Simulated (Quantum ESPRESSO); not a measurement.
# The (210) face of bcc Li (12-atom slab): surface electronic structure, part 4 of 9

Aim: the bands that angle-resolved photoemission would see on the (210) face of bcc Li (12-atom slab), and the vacuum level.

Quantum ESPRESSO 7.5; DFT, PBEsol, plane waves, ultrasoft GBRV pseudopotentials, scalar-relativistic.

So far. Step 2 (The crystal that the slab is cut from: self-consistent …): The run ends at a pressure of -0.80 GPa. Step 4 (Projected DOS and spectra): At the Fermi level the DOS is 0.50 states/eV a cell, and on the broadened curves Li 2p holds 90 % of the total there.

## (5) Relaxing the atoms

System of this step: Li. The cell holds 12 atoms: 12 Li. Cell: a = 3.509 Å, b = 7.847 Å, c = 21.632 Å, α = 90.0°, β = 90.0°, γ = 90.0°. It derives from Li. How the cell was made: stoichiometric; both faces alike. Regions: L1, 1 atom (1 Li); L2, 1 atom (1 Li); L3, 1 atom (1 Li); mid, 4 atoms (4 Li); rest, 5 atoms (5 Li). Vacuum lies along c.

Levels and vacuum steps follow bond lengths, so the atoms are relaxed first. 4 atoms are held to stand for the bulk.

Contents of relax.in:

```
&control
  calculation = 'relax'
  prefix = 'pes'
  outdir = './tmp'
  pseudo_dir = './pp'
  tprnfor = .true.
  nstep = 45
  forc_conv_thr = 0.00117
/
&system
  ibrav = 0
  nat = 12
  ntyp = 1
  ecutwfc = 40.0
  ecutrho = 200.0
  occupations = 'smearing'
  nbnd = 29
  smearing = 'fd'
  degauss = 0.00367
/
&electrons
  conv_thr = 1.2e-08
  mixing_beta = 0.3
  electron_maxstep = 120
  mixing_mode = 'local-TF'
/
&ions
/
ATOMIC_SPECIES
Li 6.9400 li_pbesol_v1.4.uspp.F.UPF
CELL_PARAMETERS angstrom
 3.509300000 0.000000000 0.000000000
 0.000000000 7.847033353 0.000000000
 0.000000000 0.000000000 21.631736689
ATOMIC_POSITIONS crystal
Li 1.000000000 0.316666667 0.699515573
Li 0.500000000 0.016666667 0.663240014
Li 1.000000000 0.716666667 0.626964456
Li 0.500000000 0.416666667 0.590688897
Li 1.000000000 0.116666667 0.554413338 0 0 0
Li 0.500000000 0.816666667 0.518137779 0 0 0
Li 1.000000000 0.516666667 0.481862221 0 0 0
Li 0.500000000 0.216666667 0.445586662 0 0 0
Li 1.000000000 0.916666667 0.409311103
Li 0.500000000 0.616666667 0.373035544
Li 1.000000000 0.316666667 0.336759986
Li 0.500000000 0.016666667 0.300484427
K_POINTS automatic
8 4 1 0 0 0
```

Started as:

```console
OMP_NUM_THREADS=1 mpirun -n 8 pw.x -nk 4 -in relax.in > relax.out
```

Log:

```text
[banner, memory and clock lines left out]
Program PWSCF v.7.5 starts

          URL

     Message from routine setup:
     using ibrav=0 with symmetry is DISCOURAGED, use correct ibrav instead

     bravais-lattice index     =            0
     lattice parameter (alat)  =       6.6316  a.u.
     unit-cell volume          =    4019.8883 (a.u.)^3
     number of atoms/cell      =           12
     number of atomic types    =            1
     number of electrons       =        36.00
     number of Kohn-Sham states=           29
     kinetic-energy cutoff     =      40.0000  Ry
     charge density cutoff     =     200.0000  Ry
     scf convergence threshold =      1.2E-08
     mixing beta               =       0.3000
     number of iterations used =            8  local-TF  mixing
     energy convergence thresh.=      1.0E-04
     force convergence thresh. =      1.2E-03
     Exchange-correlation= SLA  PW   PSX  PSC
                           (   1   4  10   8   0   0   0)
     nstep                     =           45

     celldm(1)=   6.631616  celldm(2)=   0.000000  celldm(3)=   0.000000
     celldm(4)=   0.000000  celldm(5)=   0.000000  celldm(6)=   0.000000

     crystal axes: (cart. coord. in units of alat)
               a(1) = (   1.000000   0.000000   0.000000 )
               a(2) = (   0.000000   2.236068   0.000000 )
               a(3) = (   0.000000   0.000000   6.164117 )

     reciprocal axes: (cart. coord. in units 2 pi/alat)
               b(1) = (  1.000000  0.000000  0.000000 )
               b(2) = (  0.000000  0.447214  0.000000 )
               b(3) = (  0.000000  0.000000  0.162229 )

     PseudoPot. # 1 for Li read from file:
     ./pp/li_pbesol_v1.4.uspp.F.UPF
     Pseudo is Ultrasoft, Zval =  3.0
     Generated by new atomic code, or converted to UPF format
     Using radial grid of  751 points,  5 beta functions with:
                l(1) =   0
                l(2) =   0
                l(3) =   0
                l(4) =   1
                l(5) =   1
     Q(r) pseudized with 10 coefficients,  rinner =    1.150   1.150   1.150

     atomic species   valence    mass     pseudopotential
     Li                3.00     6.94000     Li( 1.00)

      4 Sym. Ops., with inversion, found ( 2 have fractional translation)

   Cartesian axes

     site n.     atom                  positions (alat units)
         1        Li     tau(   1) = (   1.0000000   0.7080882   4.3118960  )
         2        Li     tau(   2) = (   0.5000000   0.0372678   4.0882892  )
         3        Li     tau(   3) = (   1.0000000   1.6025154   3.8646824  )
         4        Li     tau(   4) = (   0.5000000   0.9316950   3.6410756  )
         5        Li     tau(   5) = (   1.0000000   0.2608746   3.4174688  )
         6        Li     tau(   6) = (   0.5000000   1.8261222   3.1938620  )
         7        Li     tau(   7) = (   1.0000000   1.1553018   2.9702552  )
         8        Li     tau(   8) = (   0.5000000   0.4844814   2.7466484  )
         9        Li     tau(   9) = (   1.0000000   2.0497290   2.5230416  )
        10        Li     tau(  10) = (   0.5000000   1.3789086   2.2994348  )
        11        Li     tau(  11) = (   1.0000000   0.7080882   2.0758280  )
        12        Li     tau(  12) = (   0.5000000   0.0372678   1.8522212  )

     number of k points=    15  Fermi-Dirac smearing, width (Ry)=  0.0037
                       cart. coord. in units 2pi/alat
        k(    1) = (   0.0000000   0.0000000   0.0000000), wk =   0.0625000
        k(    2) = (   0.0000000   0.1118034   0.0000000), wk =   0.1250000
        k(    3) = (   0.0000000  -0.2236068   0.0000000), wk =   0.0625000
        k(    4) = (   0.1250000   0.0000000   0.0000000), wk =   0.1250000
        k(    5) = (   0.1250000   0.1118034   0.0000000), wk =   0.2500000
        k(    6) = (   0.1250000  -0.2236068   0.0000000), wk =   0.1250000
        k(    7) = (   0.2500000   0.0000000   0.0000000), wk =   0.1250000
        k(    8) = (   0.2500000   0.1118034   0.0000000), wk =   0.2500000
        k(    9) = (   0.2500000  -0.2236068   0.0000000), wk =   0.1250000
        k(   10) = (   0.3750000   0.0000000   0.0000000), wk =   0.1250000
        k(   11) = (   0.3750000   0.1118034   0.0000000), wk =   0.2500000
        k(   12) = (   0.3750000  -0.2236068   0.0000000), wk =   0.1250000
        k(   13) = (  -0.5000000   0.0000000   0.0000000), wk =   0.0625000
        k(   14) = (  -0.5000000   0.1118034   0.0000000), wk =   0.1250000
        k(   15) = (  -0.5000000  -0.2236068   0.0000000), wk =   0.0625000

     Dense  grid:   191943 G-vectors     FFT dimensions: (  30,  72, 192)

     Smooth grid:   137473 G-vectors     FFT dimensions: (  30,  60, 180)

     Initial potential from superposition of free atoms

     starting charge      30.5903, renormalised to      36.0000

     negative rho (up, down):  1.976E-04 0.000E+00
     Starting wfcs are   60 randomized atomic wfcs

     per-process dynamical memory:    93.1 Mb

     Self-consistent Calculation

     iteration #  1     ecut=    40.00 Ry     beta= 0.30
     Davidson diagonalization with overlap
     ethr =  1.00E-02,  avg # of iterations =  3.0

     negative rho (up, down):  2.557E-05 0.000E+00

     total energy              =    -173.15059606 Ry
     estimated scf accuracy    <       2.21520685 Ry

     iteration #  2     ecut=    40.00 Ry     beta= 0.30
     Davidson diagonalization with overlap
     ethr =  6.15E-03,  avg # of iterations =  1.0

     negative rho (up, down):  1.564E-03 0.000E+00

     total energy              =    -172.22923494 Ry
     estimated scf accuracy    <       1.36225909 Ry

     iteration #  3     ecut=    40.00 Ry     beta= 0.30
     Davidson diagonalization with overlap
     ethr =  3.78E-03,  avg # of iterations =  1.0

     negative rho (up, down):  4.321E-03 0.000E+00

     total energy              =    -172.27724591 Ry
     estimated scf accuracy    <       0.11466540 Ry

     iteration #  4     ecut=    40.00 Ry     beta= 0.30
     Davidson diagonalization with overlap
     ethr =  3.19E-04,  avg # of iterations =  4.7

     negative rho (up, down):  1.610E-02 0.000E+00

     total energy              =    -172.29975468 Ry
     estimated scf accuracy    <       0.03713602 Ry

     iteration #  5     ecut=    40.00 Ry     beta= 0.30
     Davidson diagonalization with overlap
     ethr =  1.03E-04,  avg # of iterations =  5.1

     negative rho (up, down):  1.623E-02 0.000E+00

     total energy              =    -172.30385495 Ry
     estimated scf accuracy    <       0.00188227 Ry

[...]
k = 0.1250-0.2236 0.0000 ( 17196 PWs)   bands (ev):

[...]
k = 0.2500-0.2236 0.0000 ( 17136 PWs)   bands (ev):

[...]
k = 0.3750-0.2236 0.0000 ( 17176 PWs)   bands (ev):

[...]
k =-0.5000 0.0000 0.0000 ( 17154 PWs)   bands (ev):

[...]
k =-0.5000 0.1118 0.0000 ( 17208 PWs)   bands (ev):

[...]
k =-0.5000-0.2236 0.0000 ( 17196 PWs)   bands (ev):

[...]
the Fermi energy is    -1.2862 ev

!    total energy              =    -172.31025210 Ry
[...]
smearing contrib. (-TS)   =      -0.00346846 Ry
     internal energy E=F+TS    =    -172.30678364 Ry

     The total energy is F=E-TS. E is the sum of the following terms:
     one-electron contribution =    -494.57696288 Ry
     hartree contribution      =     229.51217500 Ry
     xc contribution           =     -39.05201073 Ry
     ewald contribution        =     131.81001498 Ry

     convergence has been achieved in  12 iterations

     Forces acting on atoms (cartesian axes, Ry/au):

[...]
atom    5 type  1   force =     0.00000000   -0.00130839   -0.00136434
     atom    6 type  1   force =     0.00000000    0.00021884    0.00220062
     atom    7 type  1   force =     0.00000000   -0.00021884   -0.00220062
     atom    8 type  1   force =     0.00000000    0.00130839    0.00136434
     atom    9 type  1   force =     0.00000000   -0.00024005    0.00142024
     atom   10 type  1   force =     0.00000000   -0.00037104    0.00104531
     atom   11 type  1   force =     0.00000000   -0.00008849   -0.00012001
     atom   12 type  1   force =     0.00000000   -0.00025716    0.00140294

     Total force =     0.003275     Total SCF correction =     0.000005
     Energy error            =      1.5E-04 Ry
     Gradient error          =      1.4E-03 Ry/Bohr

     number of scf cycles    =  15
     number of bfgs steps    =  14

     energy             old  =    -172.3101012183 Ry
     energy             new  =    -172.3102521020 Ry

     CASE: energy            _new < energy            _old

     new trust radius        =       0.0409595529 bohr
     new conv_thr            =       0.0000000001 Ry

ATOMIC_POSITIONS (crystal)
Li               1.0000000000        0.3422403171        0.6926076645
Li               0.5000000000        0.0223340813        0.6570416084
Li               1.0000000000        0.7021892173        0.6245296744
Li               0.5000000000        0.4052717890        0.5852105232
Li               1.0000000000        0.1166666670        0.5544133380    0   0   0
Li               0.5000000000        0.8166666670        0.5181377790    0   0   0
Li               1.0000000000        0.5166666670        0.4818622210    0   0   0
Li               0.5000000000        0.2166666670        0.4455866620    0   0   0
Li               1.0000000000        0.9280615450        0.4147894768
Li               0.5000000000        0.6311441167        0.3754703256
Li               1.0000000000        0.3109992527        0.3429583916
Li               0.5000000000       -0.0089069831        0.3073923355

     XML data file
     NEW-OLD atomic charge density approx. for the potential

[...]
per-process dynamical memory:   107.8 Mb

     Self-consistent Calculation

[...]
total energy              =    -172.31041566 Ry
     estimated scf accuracy    <       0.00000782 Ry

     iteration #  6     ecut=    40.00 Ry     beta= 0.30
     Davidson diagonalization with overlap
     ethr =  2.17E-08,  avg # of iterations =  1.1

     negative rho (up, down):  2.182E-07 0.000E+00

     total energy              =    -172.31041719 Ry
     estimated scf accuracy    <       0.00000116 Ry

     iteration #  7     ecut=    40.00 Ry     beta= 0.30
     Davidson diagonalization with overlap
     ethr =  3.21E-09,  avg # of iterations =  3.7

     negative rho (up, down):  8.297E-06 0.000E+00

     total energy              =    -172.31041786 Ry
     estimated scf accuracy    <       0.00000072 Ry

     iteration #  8     ecut=    40.00 Ry     beta= 0.30
     Davidson diagonalization with overlap
     ethr =  2.00E-09,  avg # of iterations =  3.9

     negative rho (up, down):  1.277E-05 0.000E+00

     total energy              =    -172.31041797 Ry
     estimated scf accuracy    <       0.00000029 Ry

     iteration #  9     ecut=    40.00 Ry     beta= 0.30
     Davidson diagonalization with overlap
     ethr =  7.99E-10,  avg # of iterations =  1.5

     negative rho (up, down):  8.180E-06 0.000E+00

     total energy              =    -172.31041800 Ry
     estimated scf accuracy    <       0.00000004 Ry

     iteration # 10     ecut=    40.00 Ry     beta= 0.30
     Davidson diagonalization with overlap
     ethr =  1.22E-10,  avg # of iterations =  3.3

     negative rho (up, down):  8.979E-06 0.000E+00

     total energy              =    -172.31041800 Ry
     estimated scf accuracy    <          5.7E-09 Ry

     iteration # 11     ecut=    40.00 Ry     beta= 0.30
     Davidson diagonalization with overlap
     ethr =  1.58E-11,  avg # of iterations =  3.8

     negative rho (up, down):  9.465E-06 0.000E+00

     total energy              =    -172.31041799 Ry
     estimated scf accuracy    <          6.7E-10 Ry

     iteration # 12     ecut=    40.00 Ry     beta= 0.30
     Davidson diagonalization with overlap
     ethr =  1.86E-12,  avg # of iterations =  3.7

     negative rho (up, down):  1.008E-05 0.000E+00

     total energy              =    -172.31041797 Ry
     estimated scf accuracy    <          2.5E-10 Ry

     iteration # 13     ecut=    40.00 Ry     beta= 0.30
     Davidson diagonalization with overlap
     ethr =  6.98E-13,  avg # of iterations =  2.7

     negative rho (up, down):  1.012E-05 0.000E+00

     End of self-consistent calculation

          k = 0.0000 0.0000 0.0000 ( 17199 PWs)   bands (ev):

[...]
k = 0.0000 0.1118 0.0000 ( 17188 PWs)   bands (ev):

[...]
k = 0.0000-0.2236 0.0000 ( 17222 PWs)   bands (ev):

[...]
k = 0.1250 0.0000 0.0000 ( 17205 PWs)   bands (ev):

[...]
0.7353   1.0722   1.6961   2.2099   2.3984

          k = 0.1250 0.1118 0.0000 ( 17201 PWs)   bands (ev):

[...]
0.8399   1.4327   1.7920   1.9603   2.1800

          k = 0.1250-0.2236 0.0000 ( 17196 PWs)   bands (ev):

[...]
0.6518   1.4151   1.8747   2.0770   2.1980

          k = 0.2500 0.0000 0.0000 ( 17193 PWs)   bands (ev):

[...]
0.8668   0.9144   1.5952   1.8315   2.2383

          k = 0.2500 0.1118 0.0000 ( 17147 PWs)   bands (ev):

[...]
0.7155   1.2377   1.6426   1.8233   2.1001

          k = 0.2500-0.2236 0.0000 ( 17136 PWs)   bands (ev):

[...]
0.8916   1.0590   1.7117   1.8891   2.0874

          k = 0.3750 0.0000 0.0000 ( 17096 PWs)   bands (ev):

   -48.1680 -48.1680 -47.7816 -47.7816 -47.6293 -47.6293 -47.2780 -47.2754
   -47.2457 -47.2431 -47.2156 -47.2154  -3.2608  -2.5879  -1.6220  -1.5112
    -1.3979  -0.9248  -0.8805  -0.8394  -0.4164  -0.3758   0.0020   0.1962
     1.0264   1.2262   1.7056   1.7439   2.1826

          k = 0.3750 0.1118 0.0000 ( 17152 PWs)   bands (ev):

   -48.1680 -48.1680 -47.7816 -47.7816 -47.6293 -47.6293 -47.2780 -47.2754
   -47.2457 -47.2431 -47.2156 -47.2155  -3.1509  -2.4902  -2.2538  -1.6107
    -1.3839  -0.8455  -0.6912  -0.6592  -0.3503  -0.1851  -0.0759   0.4137
     0.9694   1.2353   1.5067   1.8957   2.1559

          k = 0.3750-0.2236 0.0000 ( 17176 PWs)   bands (ev):

   -48.1680 -48.1680 -47.7816 -47.7816 -47.6293 -47.6293 -47.2780 -47.2755
   -47.2457 -47.2431 -47.2156 -47.2155  -2.8681  -2.7636  -2.2684  -2.0014
    -1.2511  -0.9574  -0.6576  -0.5757  -0.3076  -0.1047   0.
```

Elapsed: 8.5 min, on 8 MPI ranks of Arm Neoverse V2, shared host; 68 min of CPU time.

Step by step:

| step | energy less that of the first step (eV) | largest force (eV/Å) |
| --- | --- | --- |
| 1 | 0.0000 | 0.1658 |
| 2 | -0.0021 | 0.1639 |
| 3 | -0.0044 | 0.1615 |
| 4 | -0.0077 | 0.1583 |
| 5 | -0.0127 | 0.1535 |
| 6 | -0.0198 | 0.1461 |
| 7 | -0.0298 | 0.1349 |
| 8 | -0.0432 | 0.1176 |
| 9 | -0.0599 | 0.0904 |
| 10 | -0.0765 | 0.0735 |
| 11 | -0.0822 | 0.0829 |
| 12 | -0.0827 | 0.0796 |
| 13 | -0.0838 | 0.0708 |
| 14 | -0.0856 | 0.0557 |
| 15 | -0.0876 | 0.0569 |
| 16 | -0.0899 | 0.0627 |
| 17 | -0.0918 | 0.0723 |
| 18 | -0.0923 | 0.0757 |
| 19 | -0.0927 | 0.0775 |
| 20 | -0.0933 | 0.0773 |
| 21 | -0.0940 | 0.0756 |
| 22 | -0.0953 | 0.0716 |

The atoms that moved most (Å):

| atom | dx | dy | dz | length |
| --- | --- | --- | --- | --- |
| Li1 | 0.000 | 0.247 | -0.229 | 0.337 |
| Li12 | 0.000 | -0.247 | 0.229 | 0.337 |
| Li9 | 0.000 | 0.096 | 0.174 | 0.199 |
| Li4 | 0.000 | -0.096 | -0.174 | 0.199 |
| Li11 | 0.000 | -0.054 | 0.154 | 0.163 |
| Li2 | 0.000 | 0.054 | -0.154 | 0.163 |
| Li10 | 0.000 | 0.123 | 0.099 | 0.158 |
| Li3 | 0.000 | -0.123 | -0.099 | 0.158 |

Final coordinates:

```cif
data_structure
_symmetry_space_group_name_H-M 'P 1'
_symmetry_Int_Tables_number 1
_cell_length_a 3.5093
_cell_length_b 7.8470
_cell_length_c 21.6317
_cell_angle_alpha 90.000
_cell_angle_beta 90.000
_cell_angle_gamma 90.000
_cell_volume 595.69
loop_
_atom_site_label
_atom_site_type_symbol
_atom_site_fract_x
_atom_site_fract_y
_atom_site_fract_z
_atom_site_occupancy
Li1 Li 0.00000 0.34814 0.68892 1
Li2 Li 0.50000 0.02357 0.65611 1
Li3 Li 0.00000 0.70097 0.62241 1
Li4 Li 0.50000 0.40443 0.58263 1
Li5 Li 0.00000 0.11667 0.55441 1
Li6 Li 0.50000 0.81667 0.51814 1
Li7 Li 0.00000 0.51667 0.48186 1
Li8 Li 0.50000 0.21667 0.44559 1
Li9 Li 0.00000 0.92890 0.41737 1
Li10 Li 0.50000 0.63236 0.37759 1
Li11 Li 0.00000 0.30977 0.34389 1
Li12 Li 0.50000 0.98519 0.31108 1
```

Numbers from this step:

| Quantity | Value |
| --- | --- |
| free energy | -2344.4081 eV |
| Fermi energy | -1.286 eV |

The relaxation ends 7.9 meV an atom lower, with a reported largest force of 0.072 eV/Å.

(Continued in part 5 of 9.)

[Logs are printed without paths, hosts, clocks, repeated set-up lines and the standing remarks that a program may print on its own settings, such as how far it seeks lower states.]

[Hosts, paths, dates, database ids (printed as entryN), source tags and the programs' standing remarks are cut or masked in the printed files.]

[Maps of the electrostatic potential energy from the unnamed code leave out the sawtooth potential of an applied field or a dipole correction, so their vacuum need not be flat; work functions include it.]
